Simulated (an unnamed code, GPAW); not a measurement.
# Accuracy in the optics of VAgS3 (model structure)

Aim: to see which settings the spectrum of VAgS3 (model structure) depends on. The cell was made here by substitution or stacking, whether or not such a phase is known. It was built so: All Nb replaced by V and O replaced by S in the Pm-3m structure of NbAgO3. The cell is first relaxed with the unnamed code.

Main program and level: GPAW 26.7.0; DFT, RPBE, plane-wave PAW (GPAW data sets), scalar-relativistic, RPA, optical limit.

### 1. The starting structure

Symmetry: Pm-3m, No. 221, cubic system. Conventional cell: a = 4.781 Å, b = 4.781 Å, c = 4.781 Å, α = 90.00°, β = 90.00°, γ = 90.00°. Ag has 12 S at 3.38 Å nearest. Nearest to V lie 6 S at 2.39 Å. Nearest to S lie 2 V at 2.39 Å. All Nb replaced by V and O replaced by S in the Pm-3m structure of NbAgO3. Farther neighbours and most contacts between anions are not listed.

### 2. Relaxation

The structure was built or cut out here, so it is relaxed before any spectrum is computed.

This step: DFT, RPBE, plane-wave PAW, default files, scalar-relativistic, relaxation (unnamed code).

input.yaml reads:

```yaml
crystal:
  lattice:
    - [4.78116206, 0.0, 0.0]
    - [0.0, 4.78116206, 0.0]
    - [0.0, 0.0, 4.78116206]
  atoms:
    - { symbol: Ag, position: [0.5, 0.5, 0.5] }
    - { symbol: V, position: [0.0, 0.0, 0.0], spin: 2.0 }
    - { symbol: S, position: [0.0, 0.0, 0.5] }
    - { symbol: S, position: [0.0, 0.5, 0.0] }
    - { symbol: S, position: [0.5, 0.0, 0.0] }
magnetization:
  spin_polarized: true
kpoints:
  mp_grid: { grid: [5, 5, 5] }
scf:
  occupations: { method: fermi_dirac, width: 0.05 }
hamiltonian:
  xc: rpbe
output:
  forces: true
  stress: true
relax:
  f_tol: 0.02
  max_steps: 50
  cell: {}
```

Started as:

```console
> dft run input.yaml --threads 1 --pin off --max-ram 4096MiB --backend cpu --events-out ev --progress --plain --runs-dir out
```

Numbers of over 12 decimals in the logs are rounded to 6 here.

What it wrote:

```text
Engine: dft, aarch64-unknown-linux-gnu
Pseudopotentials: kind: paw
Pseudopotential: Ag, paw, valence charge 19, recommended cutoff 420 eV (normal), Ag.paw
Pseudopotential: V, paw, valence charge 13, recommended cutoff 420 eV (normal), V.paw
Pseudopotential: S, paw, valence charge 6, recommended cutoff 420 eV (normal), S.paw
Functional definition: RPBE
[...]
cell:  # Å, volume = 101.0744 Å³
    - [4.658153, 0, 0]
    - [0, 4.658153, 0.0]
    - [0, 0.0, 4.658153]
  atoms:
    - { symbol: Ag, position: [0.5, 0.5, 0.5] }
    - { symbol: V, position: [0, 0, 0] }
    - { symbol: S, position: [0, 0, 0.5] }
    - { symbol: S, position: [0, 0.5, 0] }
    - { symbol: S, position: [0.5, 0, 0] }
[key lines of the parts left out:]
SCF converged after 11 iterations
Magnetization: -0.1669 μB (24.9165 up, 25.0835 down)
Free energy (F): -13232.276456 eV
Fermi energy:    8.311866 eV
P = ⅓ Tr σ = -0.0024 GPa (-0.024 kbar)
```

Run time: 25 s. Hardware: 1 thread of Arm Neoverse V1, shared host; peak memory 0.42 GiB.

The steps of the relaxation:

| step | energy less that of the first step (eV) | largest force component (eV/Å) | pressure (GPa) | volume (Å³) |
| --- | --- | --- | --- | --- |
| 1 | 0.0000 | 0.0000 | -4.56 | 109.30 |
| 2 | -0.1185 | 0.0000 | -1.34 | 103.12 |
| 3 | -0.1275 | 0.0000 | 0.22 | 100.75 |
| 4 | -0.1277 | 0.0000 | -0.01 | 101.07 |
| 5* | -0.1259 | 0.0000 | 0.00 | 101.07 |

Relaxation steps marked * repeat the geometry before them on a plane-wave basis chosen anew for their cell, so energy and pressure can jump there.

Forces are held to the 48 operations that the run works with; a distortion that breaks them can't arise in this run.

| conventional cell, symmetrised | before | after | change |
| --- | --- | --- | --- |
| a (Å) | 4.781 | 4.658 | -2.6 % |
| b (Å) | 4.781 | 4.658 | -2.6 % |
| c (Å) | 4.781 | 4.658 | -2.6 % |
| volume (Å³/atom) | 21.86 | 20.21 | -7.5 % |

Final coordinates:

```cif
data_structure
_symmetry_space_group_name_H-M 'P 1'
_symmetry_Int_Tables_number 1
_cell_length_a 4.6582
_cell_length_b 4.6582
_cell_length_c 4.6582
_cell_angle_alpha 90.000
_cell_angle_beta 90.000
_cell_angle_gamma 90.000
_cell_volume 101.07
loop_
_atom_site_label
_atom_site_type_symbol
_atom_site_fract_x
_atom_site_fract_y
_atom_site_fract_z
_atom_site_occupancy
Ag1 Ag 0.50000 0.50000 0.50000 1
V2 V 0.00000 0.00000 0.00000 1
S3 S 0.00000 0.00000 0.50000 1
S4 S 0.00000 0.50000 0.00000 1
S5 S 0.50000 0.00000 0.00000 1
```

The relaxation ends with a pressure of 0.00 GPa.

### 3. Ground state

First the ground state: is it a metal or has it a gap?

This step: DFT, RPBE, plane-wave PAW (GPAW data sets), scalar-relativistic, ground state (GPAW 26.7.0).

gs.py reads:

```python
from ase import Atoms
from ase.dft.bandgap import bandgap
from gpaw import GPAW, PW, FermiDirac

atoms = Atoms(['Ag', 'V', 'S', 'S', 'S'],
              cell=[[4.658153105700, 0.000000000000, 0.000000000000],
                    [0.000000000000, 4.658153105700, 0.000000000000],
                    [0.000000000000, 0.000000000000, 4.658153105700]],
              scaled_positions=[[0.500000000000, 0.500000000000, 0.500000000000],
                                [0.000000000000, 1.000000000000, 1.000000000000],
                                [1.000000000000, 1.000000000000, 0.500000000000],
                                [1.000000000000, 0.500000000000, 0.000000000000],
                                [0.500000000000, 0.000000000000, 0.000000000000]],
              pbc=[True, True, True])
atoms.set_initial_magnetic_moments([0.0, 2.0, 0.0, 0.0, 0.0])
atoms.calc = GPAW(mode=PW(450), xc='RPBE', kpts={'size': (5, 5, 5), 'gamma': True},
                  occupations=FermiDirac(0.05), maxiter=150, txt='gs.txt')
print('energy (eV)', atoms.get_potential_energy())
print('Fermi level (eV)', atoms.calc.get_fermi_level())
print('valence electrons', atoms.calc.get_number_of_electrons())
print('gap (eV)', bandgap(atoms.calc, output=None)[0])
print('direct gap (eV)', bandgap(atoms.calc, direct=True, output=None)[0])
print('moments', atoms.get_magnetic_moments().round(3).tolist())
atoms.calc.write('gs.gpw')
```

Started as:

```console
> OMP_NUM_THREADS=1 python gs.py
```

What it wrote:

```text
__  _  _
 | _ |_)|_||  |
 |__||  | ||/\| - 26.7.0

Versions:
  Python: 3.12.14
  ASE:    3.29.0
  Numpy:  2.5.5
  Scipy:  1.18.1
  Libxc:  7.0.0

Input parameters:
  mode=PW(ecut=450.000000),
  kpts=MonkhorstPack(size=(5, 5, 5), gamma=True),
  maxiter=150,
  occupations=Occupations(name='fermi-dirac', width=0.05, fixmagmom=False),
  xc=XC(name='RPBE')

Diagonalizing LCAO Hamiltonian
Converting LCAO to pw mode
[...]
|         20 |         4.292 |     1.000 |         4.020 |     1.000 |
[...]
|         32 |        14.602 |     0.000 |        14.597 |     0.000 |
|         33 |        14.602 |     0.000 |        14.597 |     0.000 |

No gap
No difference between direct/indirect transitions

--- standard output ---
energy (eV) -21.972369
Fermi level (eV) 5.414119
valence electrons 48.0
gap (eV) 0.0
direct gap (eV) 0.0
moments [-0.01, 0.468, -0.141, -0.141, -0.141]
[key lines of the parts left out:]
Converged in 14 steps
Free energy:     -21.987675
dipole moment: (-41.232513, -41.232513, -41.232513)  # |e|*Ang
```

This step gave:

* energy: -21.97 eV
* Fermi energy: 5.414 eV
* electrons: 48
* site moments: -0.01, 0.468, -0.141, -0.141, -0.141 μB

There are states at the Fermi level within the smearing, so the occupations stay smeared and the carriers get a Drude term.

### 4. Bands for the response

The response needs many more empty bands than the density does.

This step: DFT, RPBE, plane-wave PAW (GPAW data sets), scalar-relativistic, bands at fixed density (GPAW 26.7.0).

nscf.py reads:

```python
from ase.dft.bandgap import bandgap
from gpaw import GPAW, FermiDirac

calc = GPAW('gs.gpw').fixed_density(kpts={'size': (8, 8, 8), 'gamma': True}, nbands=64, convergence={'bands': 58},
                                    occupations=FermiDirac(0.05), txt='nscf.txt')
print('gap (eV)', bandgap(calc, output=None)[0])
print('direct gap (eV)', bandgap(calc, direct=True, output=None)[0])
print('top band over the Fermi level (eV)', min(calc.get_eigenvalues(kpt=k)[57] for k in range(len(calc.get_ibz_k_points()))) - calc.get_fermi_level())
calc.write('full.gpw', mode='all')
```

Started as:

```console
> OMP_NUM_THREADS=1 python nscf.py
```

What it wrote:

```text
Diagonalizing LCAO Hamiltonian
Converting LCAO to pw mode
convergence criteria:
- Maximum integral of absolute [eigenst]ate change: 4e-08 eV^2 / valence electron
maximum number of iterations: 150

SCF iterations
|iter     |      energy | eigst |  dens |  magmom |
|iter:   1||             | +2.95 |       |  -0.1516|
|iter:   2||             | +1.85 |       |  -0.1516|
|iter:   3||             | +0.85 |       |  -0.1516|
[...]
|iter:  10||             | -5.91 |       |  -0.1516|
|iter:  11||             | -6.72 |       |  -0.1516|
|iter:  12||             | -7.43c|       |  -0.1516|
SCF steps: 12
  __  _  _
 | _ |_)|_||  |
 |__||  | ||/\| - 26.7.0

Versions:
  Python: 3.12.14
  ASE:    3.29.0
  Numpy:  2.5.5
  Scipy:  1.18.1
  Libxc:  7.0.0

Input parameters:
  mode=PW(ecut=450.000000),
  convergence={'bands': 58},
  gpts=array([24, 24, 24]),
  kpts=MonkhorstPack(size=(8, 8, 8), gamma=True),
  maxiter=150,
  nbands=64,
  occupations=Occupations(name='fermi-dirac', width=0.05, fixmagmom=False),
  parallel={},
  xc=XC(name='RPBE')

--- standard output ---
gap (eV) 0.0
direct gap (eV) 0.0
top band over the Fermi level (eV) 20.311985
```

### 5. Dielectric function, RPA

Local fields let the induced charge screen the field inside the cell, which as a rule lowers ε, most along directions where the density is uneven.

This step: DFT, RPBE, plane-wave PAW (GPAW data sets), scalar-relativistic, RPA, optical limit (GPAW 26.7.0).

df.py reads:

```python
from gpaw.response.df import DielectricFunction

df = DielectricFunction('full.gpw', frequencies={'type': 'nonlinear', 'domega0': 0.03, 'omega2': 8},
                        ecut=80,
                        eta=0.1,
                        nbands=58,
                        rate=0.2,
                        txt='df.txt')
for direction in ['x']:
    df.get_dielectric_function(xc='RPA', direction=direction, filename=f'df_{direction}.csv')
```

Started as:

```console
> OMP_NUM_THREADS=1 python df.py
```

What it wrote:

```text
Using integrator: PointIntegrator
NonLinearFrequencyDescriptor(from 0.000 to 88.070 eV, 529 points)
Nonperiodic BCs:  [False False False]
Using integrator: PointIntegrator
NonLinearFrequencyDescriptor(from 0.000 to 88.070 eV, 529 points)
Nonperiodic BCs:  [False False False]
Using integrator: PointIntegrator

Calculating chi0 body with:
    Ground state adapter containing:
    Number of spins: 2
    Number of kpoints: 512
    Number of irreducible kpoints: 35
    Number of completely occupied states: 21
    Number of partially occupied states: 30

[...]
Integral kind: spectral function wings

Calculating drude chi0 with:
    Number of frequency points:529
    Plasma frequency decay rate: 0.2 eV

    Ground state adapter containing:
    Number of spins: 2
    Number of kpoints: 512
    Number of irreducible kpoints: 35
    Number of completely occupied states: 21
    Number of partially occupied states: 30

Symmetries of q_c:
    Direct symmetries (Uq -> q): 48
    Indirect symmetries (TUq -> q): 0
In total 48 allowed symmetries.

35 groups of equivalent kpoints. 93.1640625% reduction.

Integral kind: intraband
Plasma frequency:
[[3.86+0.j 0.  +0.j 0.  +0.j]
 [0.  +0.j 3.86+0.j 0.  +0.j]
 [0.  +0.j 0.  +0.j 3.86+0.j]]
```

The Im ε, E ∥ x has structure finer than the step of the table below, so its rows give means over 0.5 eV, whole bins alone (the curve runs from 0.619 to 19.9 eV). Peaks (eV: height): 2.82: 5.58, 3.89: 5.25, 4.93: 5.65, 8.21: 4.48.

Sum at mesh points, not converged in k. Im ε, E ∥ x against photon energy; means over each step:

photon energy (eV), Im ε, E ∥ x and a bar:
```
      1.0       34.3 ##############################
      1.5       15.3 #############
      2.0        7.5 ######
      2.5        4.8 ####
      3.0        5.0 ####
      3.5        4.6 ####
      4.0        4.8 ####
      4.5        4.1 ###
      5.0        5.4 ####
      5.5        4.2 ###
      6.0        3.4 ##
      6.5        3.4 ##
      7.0        3.1 ##
      7.5        3.4 ##
      8.0        3.9 ###
      8.5        3.2 ##
      9.0        2.8 ##
      9.5        2.5 ##
     10.0        2.3 ##
     10.5        2.0 #
     11.0        1.4 #
     11.5        1.6 #
     12.0        1.7 #
     12.5        1.5 #
     13.0        1.5 #
     13.5        1.3 #
     14.0        1.3 #
     14.5        1.1 
     15.0        1.1 
     15.5        1.1 
     16.0        1.0 
     16.5        1.0 
     17.0        0.8 
     17.5        1.0 
     18.0        1.0 
     18.5        0.8 
     19.0        0.7 
     19.5        0.6
```

### 6. Tetrahedron sum

Tetrahedron integration interpolates energies linearly between mesh points.

df.py, as its differences from that of step 5:

```diff
@@ -6,2 +6,3 @@
                         nbands=58,
+                        integrationmode='tetrahedron integration',
                         rate=0.2,
```

Started as:

```console
> OMP_NUM_THREADS=1 python df.py
```

What it wrote:

```text
Using integrator: TetrahedronIntegrator
NonLinearFrequencyDescriptor(from 0.000 to 88.070 eV, 529 points)
Nonperiodic BCs:  [False False False]
Using integrator: TetrahedronIntegrator
NonLinearFrequencyDescriptor(from 0.000 to 88.070 eV, 529 points)
Nonperiodic BCs:  [False False False]
Using integrator: TetrahedronIntegrator

Calculating chi0 body with:
    Ground state adapter containing:
    Number of spins: 2
    Number of kpoints: 512
    Number of irreducible kpoints: 35
    Number of completely occupied states: 21
    Number of partially occupied states: 30

[...]
In total 48 allowed symmetries.

35 groups of equivalent kpoints. 93.1640625% reduction.

Calculating drude chi0 with:
    Number of frequency points:529
    Plasma frequency decay rate: 0.2 eV

    Ground state adapter containing:
    Number of spins: 2
    Number of kpoints: 512
    Number of irreducible kpoints: 35
    Number of completely occupied states: 21
    Number of partially occupied states: 30

Symmetries of q_c:
    Direct symmetries (Uq -> q): 48
    Indirect symmetries (TUq -> q): 0
In total 48 allowed symmetries.

35 groups of equivalent kpoints. 93.1640625% reduction.

Plasma frequency:
[[3.22+0.j 0.  +0.j 0.  +0.j]
 [0.  -0.j 3.22+0.j 0.  +0.j]
 [0.  +0.j 0.  +0.j 3.22+0.j]]
```

The tetrahedron sum gives smoother curves; where it departs from the point sum, at least one of the two isn't converged on this mesh.

(Continued in part 2 of 2.)

[Machine, clock and banner lines and Python warnings are left out of the logs.]

[Logs are printed without paths, hosts, clocks, repeated set-up lines and the standing remarks that a program may print on its own settings, such as how far it seeks lower states.]

[Hosts, paths, dates, database ids (printed as entryN), source tags and the programs' standing remarks are cut or masked in the printed files.]
